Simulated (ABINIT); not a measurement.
# How the form of the self-energy moves the gap of NaMgF3 (Pm-3m), part 3 of 3

How much does the gap of NaMgF3 (Pm-3m) depend on the approximation to the self-energy?

ABINIT 10.8.3.22 (patched build); LDA and many-body steps on it, plane waves. Known limits of the many-body steps: not at the basis limit; coarse k mesh.

So far. Step 10 (One-shot Hartree-Fock): Against G0W0 in ABINIT (2×2×2 mesh, 66 bands, screening to 122.5 eV, Godby-Needs plasmon pole), the gap moves by +8.070 eV. Step 12 (G0W0, contour deformation): Against G0W0 in ABINIT (2×2×2 mesh, 66 bands, screening to 122.5 eV, Godby-Needs plasmon pole), the gap moves by −0.015 eV.

### Step 13. Screening, 2×2×2 mesh, 66 bands, screening to 122.5 eV

This step: RPA screening on LDA, plane waves, norm-conserving pseudopotentials.

run.abi

```
acell 3*1.0 Angstrom
rprim 
  3.950839000000 0.000000000000 0.000000000000
  0.000000000000 3.950839000000 0.000000000000
  0.000000000000 0.000000000000 3.950839000000
ntypat 3
znucl 11 12 9
natom 5
typat 1 2 3 3 3
xred 
  0.000000000000 0.000000000000 0.000000000000
  0.500000000000 0.500000000000 0.500000000000
  0.500000000000 0.500000000000 0.000000000000
  0.500000000000 0.000000000000 0.500000000000
  0.000000000000 0.500000000000 0.500000000000
pp_dirpath "pseudos"
pseudos "Na.upf, Mg.upf, F.upf"
ecut 38
ngkpt 2 2 2
nshiftk 1
shiftk 0 0 0
kptopt 1
chksymbreak 0
istwfk *1
occopt 1
irdwfk 1
optdriver 3
nband 66
ecuteps 4.5
inclvkb 2
awtr 1
symchi 1
gwcalctyp 1
nfreqre 0
nfreqim 16
indata_prefix "in"
outdata_prefix "out"
tmpdata_prefix "tmp"
```

On the command line:

```console
abinit run.abi > log
```

Numbers of over 12 decimals in the logs are rounded to 6 here.

Output:

```text
.Version 10.8.3.22 of ABINIT. v10.8.2 released Aug 2026.

 Symmetries : space group Pm -3 m (#221); Bravais cP (primitive cubic)
[... echo of the input left out ...]
== DATASET  1 ==================================================================
-   mpi_nproc: 1, omp_nthreads: -1 (-1 if OMP is not activated)

--- !DatasetInfo
iteration_state: {dtset: 1, }
dimensions: {natom: 5, nkpt: 4, mband: 66, nsppol: 1, nspinor: 1, nspden: 1, mpw: 4700, }
cutoff_energies: {ecut:  38.0, pawecutdg:  -1.0, }
[...]
No. of calculated frequencies >  15, stop printing
 For q-point:  0.000010 0.000020 0.000030
  dielectric constant =   1.9498
  dielectric constant without local fields =   2.0382

  Average fulfillment of the sum rule on Im[epsilon] for q-point    1 :     29.84  [%]
[... wings left out ...]
  q-point number  2        q = ( 0.500000, 0.000000, 0.000000) [r.l.u.]
--------------------------------------------------------------------------------
[... chi0 elements left out ...]
  [... further frequencies ...]

 No. of calculated frequencies >  15, stop printing
  Average fulfillment of the sum rule on Im[epsilon] for q-point    2 :     36.97  [%]

 [... 2 further q-points ...]
```

Run time: 25 s. Hardware: 1 MPI rank of Arm Neoverse V1, shared host; peak memory 0.21 GiB.

Numbers from this step:

* ε∞ with local fields, on this mesh, along the program's q direction: 1.950
* the same without local fields: 2.038
* plasma frequency: 29.91 eV
* plane waves in the screening matrix: 179

### Step 14. G0W0, analytic continuation

This step: G0W0 on LDA, plane waves, norm-conserving pseudopotentials.

Edit run.abi of step 13 so:

```diff
@@ -26,11 +26,18 @@
 irdwfk 1
-optdriver 3
+optdriver 4
 nband 66
+gwcalctyp 1
+ecutsigx 38
+symsigma 1
+nkptgw 2
+kptgw 
+  0.5000000000 0.5000000000 0.5000000000
+  0.0000000000 0.0000000000 0.0000000000
+bdgw 
+  18 24
+  18 22
 ecuteps 4.5
-inclvkb 2
-awtr 1
-symchi 1
-gwcalctyp 1
-nfreqre 0
-nfreqim 16
+irdscr 1
+nomegasi 12
+omegasimax 25 eV
 indata_prefix "in"
```

On the command line:

```console
abinit run.abi > log
```

Output:

```text
.Version 10.8.3.22 of ABINIT. v10.8.2 released Aug 2026.

 Symmetries : space group Pm -3 m (#221); Bravais cP (primitive cubic)
[... echo of the input left out ...]
== DATASET  1 ==================================================================
-   mpi_nproc: 1, omp_nthreads: -1 (-1 if OMP is not activated)

--- !DatasetInfo
iteration_state: {dtset: 1, }
dimensions: {natom: 5, nkpt: 4, mband: 66, nsppol: 1, nspinor: 1, nspden: 1, mpw: 4700, }
cutoff_energies: {ecut:  38.0, pawecutdg:  -1.0, }
[...]
Band     E0 <VxcDFT>   SigX SigC(E0)      Z dSigC/dE  Sig(E)    E-E0       E
[...]
22  10.071 -12.005  -5.502  -2.850   0.892  -0.121  -8.794   3.211  13.282
       22   0.000   0.000   0.000  -0.016  -0.003  -0.004  -0.030  -0.030  -0.030

== END DATASET(S) ==============================================================
================================================================================

 -outvars: echo values of variables after computation  --------
           etotal      0.0000000000E+00
            nband          66
             nkpt           4
          spgroup         221
 [... the other variables as echoed above ...]

 Calculation completed.
```

The job ended after 8.3 s (1 MPI rank; peak memory 0.28 GiB).

Numbers from this step:

| Item | Value |
| --- | --- |
| G0W0 gap on the points computed | 9.926 eV |
| starting gap on the mesh | 5.650 eV |
| k of the valence top | 0.5, 0.5, 0.5 |
| k of the conduction bottom | 0, 0, 0 |
| least direct G0W0 gap on the computed points | 10.42 eV |

Against G0W0 in ABINIT (2×2×2 mesh, 66 bands, screening to 122.5 eV, Godby-Needs plasmon pole), the gap moves by −0.158 eV.

### Step 15. Side by side

Times are wall times on 1 MPI rank of Arm Neoverse V1, shared host, good to a factor of about two. A run's time includes the screening step that it read.

| run | mesh | bands | screening cutoff (eV) | DFT gap (eV) | gap on the mesh (eV) | direct (eV) | ε∞ used | time |
| --- | --- | --- | --- | --- | --- | --- | --- | --- |
| G0W0, Godby-Needs plasmon pole | 2×2×2 | 66 | 122.5 | 5.650 | 10.084 | 10.581 | 1.95 | 24 s |
| G0W0, Hybertsen-Louie plasmon pole | 2×2×2 | 66 | 122.5 | 5.650 | 10.818 | 11.289 | 1.95 | 24 s |
| G0W0, von der Linden-Horsch plasmon pole | 2×2×2 | 66 | 122.5 | 5.650 | 10.268 | 10.782 | 1.95 | 21 s |
| G0W0, Engel-Farid plasmon pole | 2×2×2 | 66 | 122.5 | 5.650 | 10.087 | 10.592 | 1.95 | 21 s |
| one-shot SEX | 2×2×2 | 66 | 122.5 | 5.650 | 7.487 | 8.122 | 1.95 | 19 s |
| one-shot COHSEX | 2×2×2 | 66 | 122.5 | 5.650 | 11.659 | 12.164 | 1.95 | 20 s |
| one-shot Hartree-Fock | 2×2×2 | - | - | 5.650 | 18.154 | 18.578 | - | 3.8 s |
| G0W0, contour deformation | 2×2×2 | 66 | 122.5 | 5.650 | 10.069 | 10.563 | 1.95 | 25 s |
| G0W0, analytic continuation | 2×2×2 | 66 | 122.5 | 5.650 | 9.926 | 10.423 | 1.95 | 33 s |

### Step 16. What came out

| Property | Result |
| --- | --- |
| G0W0, Godby-Needs plasmon pole | 10.084 eV |
| G0W0, Hybertsen-Louie plasmon pole | 10.818 eV |
| G0W0, von der Linden-Horsch plasmon pole | 10.268 eV |
| G0W0, Engel-Farid plasmon pole | 10.087 eV |
| one-shot SEX | 7.487 eV |
| one-shot COHSEX | 11.659 eV |
| one-shot Hartree-Fock | 18.154 eV |
| G0W0, contour deformation | 10.069 eV |
| G0W0, analytic continuation | 9.926 eV |
| known limits | not at the basis limit; coarse k mesh |

What this shows: G0W0, Hybertsen-Louie plasmon pole: +0.734 eV against G0W0, Godby-Needs plasmon pole. G0W0, von der Linden-Horsch plasmon pole: +0.184 eV against G0W0, Godby-Needs plasmon pole. G0W0, Engel-Farid plasmon pole: +0.003 eV against G0W0, Godby-Needs plasmon pole. One-shot SEX: −2.597 eV against G0W0, Godby-Needs plasmon pole. One-shot COHSEX: +1.575 eV against G0W0, Godby-Needs plasmon pole. One-shot Hartree-Fock: +8.070 eV against G0W0, Godby-Needs plasmon pole. G0W0, contour deformation: −0.015 eV against G0W0, Godby-Needs plasmon pole. G0W0, analytic continuation: −0.158 eV against G0W0, Godby-Needs plasmon pole. Bare exchange alone opens the gap to 18.15 eV; against G0W0, correlation takes back 8.07 eV. Static COHSEX lies above G0W0: it lacks the factor Z and overstates the Coulomb hole of the filled states. Bands and cutoff are finite, so the gap is not at the basis limit. The miss can reach some tenths of an eV and take either sign; the mesh is an error of its own. In the G0W0 runs levels were corrected at 2 k points alone, so a gap called «on the mesh» is the least over those, and an edge elsewhere would be missed. The 2×2×2 mesh is coarse for this cell, which bears on the long-range parts of exchange and screening. This is the ideal cubic cell; many perovskites, halides above all, are cubic only on average, and local tilts or off-centring can widen the gap.

[Paths, hosts, dates, memory and timing lines, banners, echoed tables and standing remarks are left out of the program output.]

[Logs are printed without paths, hosts, clocks, repeated set-up lines and the standing remarks that a program may print on its own settings, such as how far it seeks lower states.]

[Runs of the session that timed out or met a known fault of the program may be left out.]

[Hosts, paths, dates, database ids (printed as entryN), source tags and the programs' standing remarks are cut or masked in the printed files.]

[G0W0 gaps are taken among the corrected bands and points alone; a level outside them can change the order at an edge.]

[Where the unnamed code stands beside ABINIT at settings called matched, ABINIT's density can come from a denser mesh and the files from another edition; pairs whose starting gaps differed by over 0.03 eV were left out, so agreement reads better than it is.]
